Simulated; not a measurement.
# Charge state −1 of H_i (8-fold void) in SiO2 (P3_221), part 2 of 2

Aim: the structure, spin and electronic states of H_i (8-fold void) in SiO2 (P3_221) with charge −1. The model is a cell of 72 host atoms with 1 H put in.

Plane-wave PAW DFT, PBEsol, HSE06 and PBE0; relaxation and single points of a defect supercell at fixed charge in a uniform background.

So far. Step 2 (Relaxing the atoms, PBEsol): Among the atoms that came to bonding distance: Si11–H73 1.53 Å (from 2.48).

### Step 3. Geometry, HSE06

Level of this step: plane-wave PAW DFT, HSE06; relaxation of all atoms of a supercell at fixed charge in a uniform background; PAW set soft_1.

A change of functional changes the forces, most of all where a carrier localises, so the structure is relaxed again under HSE06.

The sampling is now the zone centre alone.

qm1.hrelax/input.yaml

```yaml
crystal:
  checkpoint: "../qm1.relax.run"
  host: checkpoint
total_charge: -1
basis:
  ecutwfc: 420
  xc_grid: 2
hamiltonian:
  xc: hse06
  pseudopotentials: { kind: paw, paw: { folder: soft_1 } }
kpoints:
  mp_grid: { grid: [1, 1, 1] }
scf:
  occupations: { method: fixed }
  max_iter: 60
output:
  forces: true
  charged_corrections:
    epsilon: [2.49, 2.49, 2.52]
    static_epsilon: [4.63, 4.63, 4.85]
    defect_position: [1.0, 0.17373, 0.416667]
relax:
  f_tol: 0.03
  max_steps: 40
  escape_saddle: false
checkpoint:
  read: "../qm1.relax.run"
  write: "../qm1.hrelax.run"
  compress: false
  write_wavefunctions: true
  write_every: 100000
```

Launch:

```sh
$ dft run input.yaml --threads 8 --pin off --max-ram 18841MiB --backend cpu --events-out ev --progress --plain --runs-dir out
```

Numbers of over 12 decimals in the logs are rounded to 6 here.

Log:

```text
[...]
Warning: checkpoint.read: hamiltonian.xc differs: saved pbesol, current hse06; the SCF iterates under this deck's functional from the saved state
crystal.checkpoint: the structure is that of <dir>, a `relax` run, at its step 13: its result, under pbesol at a charge of -1 e; 73 atoms read, 0 with a starting moment; this deck's functional is hse06; crystal.structure_sha256 for this input is
exact exchange: scf.exx.singularity resolves to wigner_seitz, which cuts the screened interaction at the faces of the exchange supercell's Wigner-Seitz cell, so that each pair interacts once, at the shortest of its separations (the periodic images that this [...]
[...]
davidson cushion auto → on  (no smearing: the cushion is to keep the highest requested band from converging to the state above it; pin scf.eigensolver.cushion to override)
Crystal: 73 atoms, lattice volume = 923.038 Å³
Basis set: ecut = 420 eV, 18049 PW (Γ), exchange–correlation on 144×144×150 points (8 copies of the dense FFT grid, shifted against one another)
Bands: 266, of which v1, the nominal top of the filled ones, is band 193 counted from 1 (192 counted from 0)
Symmetry: 1 space group operations
[...]
k-points: 1
[...]
iter 1 solved again at ethr=2.52e-4 eV; its pass at ethr=1.00e-1 eV (dr2=9.73e-1 eV) is discarded
[...]
SCF iter   8: F=-42585.805773 eV  HF=-42585.805773 eV  |F-HF|=1.43e-8  |Δ(HF+E_count)|=   2.39e-7  Δρ=2.18e-6  dr2=2.51e-8  ethr=2.78e-10  ⟨swp⟩=4.0  Hψ=707  notcnv=0
SCF 1 converged in 8 iterations: F = -42585.805773 eV  dr2 = 2.51e-8
[...]
Exchange kernel: α = 0.2500, screened, ω = 0.2079 Å⁻¹, Wigner–Seitz truncation, v(0) = 894.8054 eV·Å³, q-mesh 1×1×1, nearest image of the exchange supercell L = 9.90 Å, pair-density grid 45×45×54, without the augmentation charges, whose exchange is taken in [...]
Frozen-core exchange: fock
[...]
SCF iter   6: F=-42593.958348 eV  HF=-42593.958355 eV  |F-HF|=7.26e-6  |Δ(HF+E_count)|=   8.53e-5  Δρ=3.88e-5  dr2=1.61e-5  ethr=3.66e-8  ⟨swp⟩=4.0  Hψ=860  notcnv=0
SCF 2 stopped early in 6 iterations: F = -42593.958348 eV  dr2 = 1.61e-5
  Residual-converged pass: ⟨swp⟩=4.0  Hψ=813  notcnv=0  max |occ|·‖R‖ = 5.0e-6 eV (tolerance 6.7e-6 eV)  dr2=1.65e-5  dr2_onsite=5.95e-7  max |Δocc| = 0.0e0
hybrid outer 1: dexx = +1.363e-1 eV, tail = 1.62e-4 eV
SCF iter   1: F=—  HF=-42593.957270 eV  |F-HF|=—  |Δ(HF+E_count)|=         —  Δρ=3.98e-5  dr2=8.88e-6  ethr=2.10e-7  ⟨swp⟩=7.0  Hψ=735  notcnv=0
[...]
SCF iter   4: F=-42593.957271 eV  HF=-42593.957271 eV  |F-HF|=4.00e-8  |Δ(HF+E_count)|=   1.05e-7  Δρ=2.56e-6  dr2=4.64e-8  ethr=8.95e-11  ⟨swp⟩=5.0  Hψ=798  notcnv=0
SCF 3 converged in 4 iterations: F = -42593.957271 eV  dr2 = 4.64e-8
[...]
hybrid outer 2: dexx = +2.416e-6 eV, tail = 1.24e-7 eV, Δε = 1.59e-3 eV (about 4.50e-5 eV left of the loop's levels), ΔF = 2.49e-3 eV/Å (tail 5.15e-4)
relax step   1: F+E_penalty+E_count = -42593.95727132 eV  Δ(F+E_penalty+E_count) = +0.000e0 eV  max|allowed force component| = 3.467e-1 eV/Å  Δτ_max = 0.0000 Å  (18 SCF iters, accepted)
[...]
relax step   2: F+E_penalty+E_count = -42594.02604188 eV  Δ(F+E_penalty+E_count) = -6.877e-2 eV  max|allowed force component| = 1.937e-1 eV/Å  Δτ_max = 0.0256 Å  (9 SCF iters, dr2 threshold 7.51e-6 eV, accepted)
relax step   3: F+E_penalty+E_count = -42594.09846726 eV  Δ(F+E_penalty+E_count) = -7.243e-2 eV  max|allowed force component| = 8.487e-1 eV/Å  Δτ_max = 0.0387 Å  (11 SCF iters, dr2 threshold 2.35e-6 eV, accepted)
relax step   4: F+E_penalty+E_count = -42594.07977111 eV  Δ(F+E_penalty+E_count) = +1.870e-2 eV  max|allowed force component| = 3.717e-1 eV/Å  Δτ_max = 0.1583 Å  (12 SCF iters, dr2 threshold 1.00e-4 eV, rejected (line search))
relax step   5: F+E_penalty+E_count = -42594.15041119 eV  Δ(F+E_penalty+E_count) = -5.194e-2 eV  max|allowed force component| = 8.566e-2 eV/Å  Δτ_max = 0.0792 Å  (12 SCF iters, accepted)
relax step   6: F+E_penalty+E_count = -42594.15255010 eV  Δ(F+E_penalty+E_count) = -2.139e-3 eV  max|allowed force component| = 4.749e-2 eV/Å  Δτ_max = 0.0382 Å  (11 SCF iters, accepted)
[...]
relax step   7: F+E_penalty+E_count = -42594.15301608 eV  Δ(F+E_penalty+E_count) = -4.660e-4 eV  max|allowed force component| = 7.579e-3 eV/Å  Δτ_max = 0.0140 Å  (10 SCF iters, accepted)
hybrid SCF converged: 2 outer / 10 inner (+0 warm-up), last move |dexx| = 1.26e-6 eV, tail = 1.51e-7 eV
Stability not checked: this state was not tested for a lower state beside it, because the functional holds exact exchange (a hybrid, or Hartree-Fock), whose exchange loop this test does not read (fock_operator; see scf.lower_state_search)
Free energy (F): -42594.153016 eV
[...]
Internal energy: -42594.153016 eV  (E = F + TS)
E sigma→0 (E₀):  -42594.153016 eV
Fermi energy:    3.517266 eV
[...]
--- Forces (eV/Å), atoms counted from 1 ---
  atom   1  Si     0.00111530     0.00214495     0.00432960
  atom   2  Si    -0.00241902     0.00221074    -0.00072380
  [... 1 atom left out ...]
  atom   4  O     -0.00259661    -0.00078960    -0.00141698
  [... 2 atoms left out ...]
  atom   7  O      0.00053676    -0.00472161     0.00155185
  [... 3 atoms left out ...]
  atom  11  Si    -0.00461841     0.00698455     0.00758124
  [... 3 atoms left out ...]
  atom  15  O     -0.00314339     0.00047458     0.00441188
  [... 23 atoms left out ...]
  atom  39  Si    -0.00156570     0.00011048    -0.00590598
  [... 3 atoms left out ...]
  atom  43  O     -0.00010880    -0.00109017     0.00027091
  [... 1 atom left out ...]
  atom  45  O      0.00033951    -0.00029469     0.00085283
  [... 7 atoms left out ...]
  atom  53  O      0.00243172    -0.00145567    -0.00210513
  [... 5 atoms left out ...]
  atom  59  O     -0.00017166     0.00161457     0.00110737
  [... 13 atoms left out ...]
  atom  73  H      0.00395131    -0.00152282    -0.00665114
  max |Σ_I F_I| component: 6.68e-4 eV/Å
[...]
--- Band table (eV) ---
[...]
guard bands above this table: 25 of the run's 266 bands. The solve was not asked for them (output.publish_guard_bands: true or output.eigenvalues: true publishes all)
--- Relaxed structure (7 steps of the walk, 6 accepted, 0 SCFs on fresh bases) ---
  F+E_penalty+E_count = -42594.15301608 eV   max|allowed force component| = 7.579e-3 eV/Å
  atoms:
    - { symbol: Si, position: [0.001475, 0.242511, 0.164914] }
    - { symbol: Si, position: [0.263735, 0.263136, 0.002535] }
    [... 1 atom left out ...]
    - { symbol: O, position: [0.079539, 0.385883, 0.259220] }
    [... 2 atoms left out ...]
    - { symbol: O, position: [0.220195, 0.128950, 0.389024] }
    [... 3 atoms left out ...]
    - { symbol: Si, position: [0.221807, 0.257246, 0.488284] }
    [... 3 atoms left out ...]
    - { symbol: O, position: [0.140935, 0.222609, 0.630139] }
    [... 23 atoms left out ...]
    - { symbol: Si, position: [0.741684, 0.006135, 0.336045] }
    [... 3 atoms left out ...]
    - { symbol: O, position: [0.713504, 0.134239, 0.402968] }
    [... 1 atom left out ...]
    - { symbol: O, position: [0.872334, 0.084427, 0.230350] }
    [... 7 atoms left out ...]
    - { symbol: O, position: [0.913361, 0.297965, 0.581759] }
    [... 5 atoms left out ...]
    - { symbol: O, position: [0.788757, 0.918327, 0.437134] }
    [... 13 atoms left out ...]
    - { symbol: H, position: [0.063366, 0.219012, 0.437283] }
```

The job ended after 4.7 min (8 threads of Arm Neoverse V2, shared host; peak memory 2.2 GiB).

Step by step:

```tsv
step	energy less that of the first step (eV)	largest force component (eV/Å)
1	0.0000	0.3467
2	-0.0688	0.1937
3	-0.1412	0.8487
4	-0.1225	0.3717
5	-0.1931	0.0857
6	-0.1953	0.0475
7	-0.1957	0.0076
```

Relaxation step 4 was tried and not accepted.

The atoms that moved most (Å):

```tsv
atom	dx	dy	dz	length
O7	0.001	-0.071	0.083	0.109
O23	0.032	-0.054	-0.048	0.079
O25	0.021	-0.059	0.043	0.076
O5	0.030	-0.041	-0.040	0.065
O9	-0.020	0.047	0.030	0.059
O72	0.010	0.044	0.035	0.057
O54	0.005	0.041	0.038	0.056
O42	-0.046	0.013	-0.027	0.055
```

The largest force component ends at 0.0076 eV/Å, within the tolerance of 0.03 eV/Å. The energy fell by 0.20 eV.

Neighbours of H73 at the end:

```tsv
atom	distance (Å)
Si11	1.522
O7	2.205
O15	2.229
O5	2.304
O4	2.499
O53	2.539
Si10	2.730
Si21	2.740
```

### Step 4. Single point on the relaxed structure

This run also reports how far each state near the gap is spread.

qm1.hyb/input.yaml

```yaml
crystal:
  checkpoint: "../qm1.hrelax.run"
  host: checkpoint
total_charge: -1
basis:
  ecutwfc: 420
  xc_grid: 2
hamiltonian:
  xc: hse06
  pseudopotentials: { kind: paw, paw: { folder: soft_1 } }
kpoints:
  mp_grid: { grid: [1, 1, 1] }
scf:
  occupations: { method: fixed }
  max_iter: 60
output:
  forces: true
  charged_corrections:
    epsilon: [2.49, 2.49, 2.52]
    static_epsilon: [4.63, 4.63, 4.85]
    defect_position: [1.0, 0.17373, 0.416667]
  eigenvalues: true
  eigenstates: { localisation: true }
  populations: true
checkpoint:
  read: "../qm1.hrelax.run"
  write: "../qm1.hyb.run"
  compress: false
  write_wavefunctions: false
  write_every: 100000
```

Log:

```text
[...]
Crystal: 73 atoms, lattice volume = 923.038 Å³
Basis set: ecut = 420 eV, 18049 PW (Γ), exchange–correlation on 144×144×150 points (8 copies of the dense FFT grid, shifted against one another)
Bands: 266, of which v1, the nominal top of the filled ones, is band 193 counted from 1 (192 counted from 0)
Symmetry: 1 space group operations
[...]
k-points: 1
[...]
Stability of the state it starts from, as read at its close in the unpolarized treatment: not read, because the functional holds exact exchange (a hybrid, or Hartree-Fock), whose exchange loop this test does not read (fock_operator)
[...]
Frozen-core exchange: fock
[...]
SCF iter   2: F=-42594.153016 eV  HF=-42594.153016 eV  |F-HF|=2.86e-9  |Δ(HF+E_count)|=   1.03e-8  Δρ=2.59e-6  dr2=1.69e-8  ethr=1.85e-11  ⟨swp⟩=3.0  Hψ=700  notcnv=0
SCF 1 converged in 2 iterations: F = -42594.153016 eV  dr2 = 1.69e-8
[...]
[... 7 atoms left out ...]
  atom  53  O      0.00249326    -0.00140406    -0.00221054
  [... 5 atoms left out ...]
  atom  59  O     -0.00032101     0.00165882     0.00120086
  [... 13 atoms left out ...]
  atom  73  H      0.00394096    -0.00154162    -0.00663836
  max |Σ_I F_I| component: 4.36e-4 eV/Å
[...]
F Makov-Payne    = n/a  (the rows are of the electrons' constant alone; dft place-levels tells what screens the charge)
[...]
--- Band table (eV) ---
[...]
--- Löwdin populations: 73 sites ---
  site symbol       q [e]
     0     Si      2.2060
     1     Si      2.2072
  [... 1 atom left out ...]
     3      O      6.7864
[...]
6      O      6.8003
[...]
10     Si      2.4782
[...]
14      O      6.7956
[...]
38     Si      2.2053
  [... 3 atoms left out ...]
    42      O      6.7929
  [... 1 atom left out ...]
    44      O      6.7898
  [... 7 atoms left out ...]
    52      O      6.7881
  [... 5 atoms left out ...]
    58      O      6.7879
  [... 13 atoms left out ...]
    72      H      1.2784
  spilling = 0.013853 (of n_electrons = 386.000000)
[key lines of the parts left out:]
Free energy (F): -42594.153016 eV
Fermi energy:    3.517280 eV
```

It took 39 s on 8 threads; peak memory 2.2 GiB; 4.8 min of CPU time.

In the SCF lines HF is the Harris–Foulkes energy and dr2 the Hartree energy of the density residual, in eV; the loop may stop once dr2 is under the threshold and the program's other checks hold. Hψ counts applications of the Hamiltonian.

States next to the filling edge at the first k-point, on the run's own zero (eigenstates.tsv). The participation number counts the atoms that a state is spread over, of 73; bands count from 0.

```tsv
spin	band	energy (eV)	occupation	participation	largest share on	share
both	187	0.874	2.00	30.2	O54	0.09
both	188	0.946	2.00	27.0	O51	0.10
both	189	1.286	2.00	6.3	O5	0.31
both	190	1.531	2.00	3.4	O17	0.52
both	191	1.840	2.00	3.1	O17	0.53
both	192	3.517	2.00	3.3	H73	0.51
both	193	8.834	0.00	65.3	O70	0.02
both	194	10.681	0.00	58.9	O33	0.03
both	195	10.806	0.00	51.9	O61	0.04
both	196	11.036	0.00	51.3	O52	0.04
both	197	11.086	0.00	51.9	O26	0.04
```

Under HSE06 at the zone centre alone, the highest filled state is spread over 3 of 73 atoms, and the lowest empty one, 5.32 eV above it, is spread over 65 of 73 atoms.

Löwdin populations of the atoms near the centre, and their excess over far atoms of the same element, which can also hold differences between inequivalent host sites (the log counts sites from 0):

```tsv
atom	distance from the centre (Å)	electrons	excess
H73	0.60	1.278	-
Si11	2.07	2.478	0.268
O45	2.32	6.790	-0.003
O59	2.35	6.788	-0.005
Si39	2.41	2.205	-0.005
O7	2.45	6.800	0.007
O4	2.51	6.786	-0.007
O53	2.56	6.788	-0.005
```

### Step 5. Single point on the relaxed structure

The energy is taken again at one point at (¼, ¼, ¼), on the same structure.

The sampling is now one point at (¼, ¼, ¼).

qm1.hybq/input.yaml, as its differences from qm1.hyb/input.yaml of step 4:

```diff
@@ -11,3 +11,3 @@
 kpoints:
-  mp_grid: { grid: [1, 1, 1] }
+  mp_grid: { grid: [1, 1, 1], shift: [0.25, 0.25, 0.25] }
 scf:
@@ -22,7 +22,5 @@
   eigenvalues: true
-  eigenstates: { localisation: true }
-  populations: true
 checkpoint:
   read: "../qm1.hrelax.run"
-  write: "../qm1.hyb.run"
+  write: "../qm1.hybq.run"
   compress: false
```

Log:

```text
[...]
Warning: kpoints.mp_grid.shift: disabling space-group detection — at a shift other than 0 and half a step a hybrid functional's run that is held to the crystal's symmetry can end above its lowest state, and by default nothing tells of it, so the full k-mesh [...]
[...]
Crystal: 73 atoms, lattice volume = 923.038 Å³
Basis set: ecut = 420 eV, 18049 PW (Γ), exchange–correlation on 144×144×150 points (8 copies of the dense FFT grid, shifted against one another)
Bands: 266, of which v1, the nominal top of the filled ones, is band 193 counted from 1 (192 counted from 0)
Symmetry: 1 space group operations
k-points: 1
[...]
SCF iter   4: F=-42585.490838 eV  HF=-42585.491402 eV  |F-HF|=5.64e-4  |Δ(HF+E_count)|=   2.44e-3  Δρ=3.09e-4  dr2=7.56e-4  ethr=1.88e-7  ⟨swp⟩=4.0  Hψ=1307  notcnv=0
SCF 1 stopped early in 4 iterations: F = -42585.490838 eV  dr2 = 7.56e-4
[...]
Frozen-core exchange: fock
[...]
E sigma→0 (E₀):  -42594.183625 eV
Fermi energy:    3.535199 eV
[...]
--- Forces (eV/Å), atoms counted from 1 ---
  atom   1  Si     0.00172683     0.00324474     0.00745437
  atom   2  Si    -0.00305196     0.00207753    -0.00025116
  [... 1 atom left out ...]
  atom   4  O      0.00887480    -0.00929548    -0.00312893
  [... 2 atoms left out ...]
  atom   7  O      0.02372044    -0.00980073    -0.01365634
  [... 3 atoms left out ...]
  atom  11  Si    -0.04890875     0.00232704    -0.01278094
  [... 3 atoms left out ...]
  atom  15  O      0.00073294     0.01754674     0.02548136
  [... 23 atoms left out ...]
  atom  39  Si     0.00329115     0.00389611    -0.00193375
  [... 3 atoms left out ...]
  atom  43  O      0.00723032     0.00297345    -0.00380678
  [... 1 atom left out ...]
  atom  45  O     -0.01515633     0.00400799    -0.00291525
  [... 7 atoms left out ...]
  atom  53  O      0.00005597    -0.00758960    -0.00062808
  [... 5 atoms left out ...]
  atom  59  O     -0.01060332    -0.00908480     0.00299493
  [... 13 atoms left out ...]
  atom  73  H      0.02277910     0.00286340     0.00229936
  max |Σ_I F_I| component: 2.89e-4 eV/Å
[...]
--- Band table (eV) ---
[...]
[key lines of the parts left out:]
Free energy (F): -42594.183625 eV
```

It took 2.3 min on 8 threads; peak memory 2.8 GiB; 17 min of CPU time.

Under HSE06 at one point at (¼, ¼, ¼) the largest force component on this structure is 0.05 eV/Å. Filled and empty levels lie 6.05 eV apart.

### Step 6. Single point, PBE0

PBE0 on the same structure is run to see how far the result rests on the functional; the sampling changes too, to the zone centre alone, so differences hold both changes.

The sampling is now the zone centre alone.

qm1.hyb2/input.yaml, as its differences from qm1.hybq/input.yaml of step 5:

```diff
@@ -8,6 +8,6 @@
 hamiltonian:
-  xc: hse06
+  xc: pbe0
   pseudopotentials: { kind: paw, paw: { folder: soft_1 } }
 kpoints:
-  mp_grid: { grid: [1, 1, 1], shift: [0.25, 0.25, 0.25] }
+  mp_grid: { grid: [1, 1, 1] }
 scf:
@@ -24,3 +24,3 @@
   read: "../qm1.hrelax.run"
-  write: "../qm1.hybq.run"
+  write: "../qm1.hyb2.run"
   compress: false
```

Log:

```text
[...]
Warning: checkpoint.read: hamiltonian.xc differs: saved hse06, current pbe0; the SCF iterates under this deck's functional from the saved state
Warning: checkpoint.read: where the exact-exchange loop starts from the saved orbitals it accepts no state on its first cycle, because this run solves another Hamiltonian than the state is shown to have been converged in: a small first step does not show that [...]
[...]
Crystal: 73 atoms, lattice volume = 923.038 Å³
Basis set: ecut = 420 eV, 18049 PW (Γ), exchange–correlation on 144×144×150 points (8 copies of the dense FFT grid, shifted against one another)
Bands: 266, of which v1, the nominal top of the filled ones, is band 193 counted from 1 (192 counted from 0)
Symmetry: 1 space group operations
[...]
k-points: 1
[...]
Frozen-core exchange: fock
[...]
E sigma→0 (E₀):  -42602.614800 eV
Fermi energy:    3.111088 eV
[...]
--- Forces (eV/Å), atoms counted from 1 ---
  atom   1  Si     0.00236476     0.00188730     0.00591467
  atom   2  Si    -0.00277056     0.00227703    -0.00091260
  [... 1 atom left out ...]
  atom   4  O      0.00383565    -0.00407737    -0.00261235
  [... 2 atoms left out ...]
  atom   7  O      0.00673774    -0.01072203     0.00010127
  [... 3 atoms left out ...]
  atom  11  Si    -0.00087104     0.00885294     0.00678007
  [... 3 atoms left out ...]
  atom  15  O     -0.01164080     0.00336013     0.00325925
  [... 23 atoms left out ...]
  atom  39  Si    -0.00119309     0.00140080    -0.00491195
  [... 3 atoms left out ...]
  atom  43  O      0.00542549    -0.00020848     0.00176715
  [... 1 atom left out ...]
  atom  45  O     -0.00283253     0.00397762     0.00352725
  [... 7 atoms left out ...]
  atom  53  O      0.00191813    -0.00723439    -0.00175713
  [... 5 atoms left out ...]
  atom  59  O     -0.00348608    -0.00238868    -0.00130309
  [... 13 atoms left out ...]
  atom  73  H     -0.00131574    -0.00204756    -0.00848869
  max |Σ_I F_I| component: 4.35e-4 eV/Å
[...]
--- Band table (eV) ---
[...]
[key lines of the parts left out:]
Free energy (F): -42602.614800 eV
```

The job ended after 51 s (8 threads; peak memory 2.3 GiB; 6.2 min of CPU time).

Under PBE0 at the zone centre alone the largest force component on this structure is 0.01 eV/Å. Filled and empty levels lie 6.09 eV apart, against 5.32 eV under HSE06 at the same k-points.

### Step 7. Summary of results

* charge: −1
* total moment: none, the run has no spin polarisation
* energy gained in the first finished relaxation of this state as set up: 5.69 eV, from the start as set up
* largest displacement from the places given at the start (HSE06): 0.62 Å, counted against the far atoms
* neighbours of H73 (HSE06): Si 1.52, O 2.21, O 2.23, O 2.30, O 2.50, O 2.54 Å
* highest filled state at the first k-point: spread over 3 of 73 atoms
* lowest empty state at the first k-point: 5.32 eV above it, spread over 65 of 73 atoms

What this shows: At charge −1 the cell relaxes by 5.69 eV from its start (a figure that depends in part on that start) in its first finished relaxation; after the last one (HSE06) atoms stand up to 0.62 Å from the places given at the start; at the first k-point the highest filled state is spread over 3 of 73 atoms and the lowest empty one lies 5.32 eV above it. The energy fell by 5.690 eV from the randomly displaced start; against the sites as typed, H73 ends farthest off, by 0.59 Å, once the mean shift is taken out. Under HSE06, from the first step to the last the energy fell by 0.196 eV, and the largest move was 0.11 Å (O7). Keep in mind: sampling at the zone centre alone can move energies of charged and open-shell states by tenths of an eV or more in cells of this size; the structures are those of HSE06.

[Logs are printed without paths, hosts, clocks, repeated set-up lines and the standing remarks that a program may print on its own settings, such as how far it seeks lower states.]

[Hosts, paths, dates, database ids (printed as entryN), source tags and the programs' standing remarks are cut or masked in the printed files.]

[A defect's name tells the site on which it was built; relaxed atoms can leave that site.]

[For some hosts the program warned that the k-mesh of the response run may be too coarse for force constants and the static dielectric constant; such warnings are not shown here.]
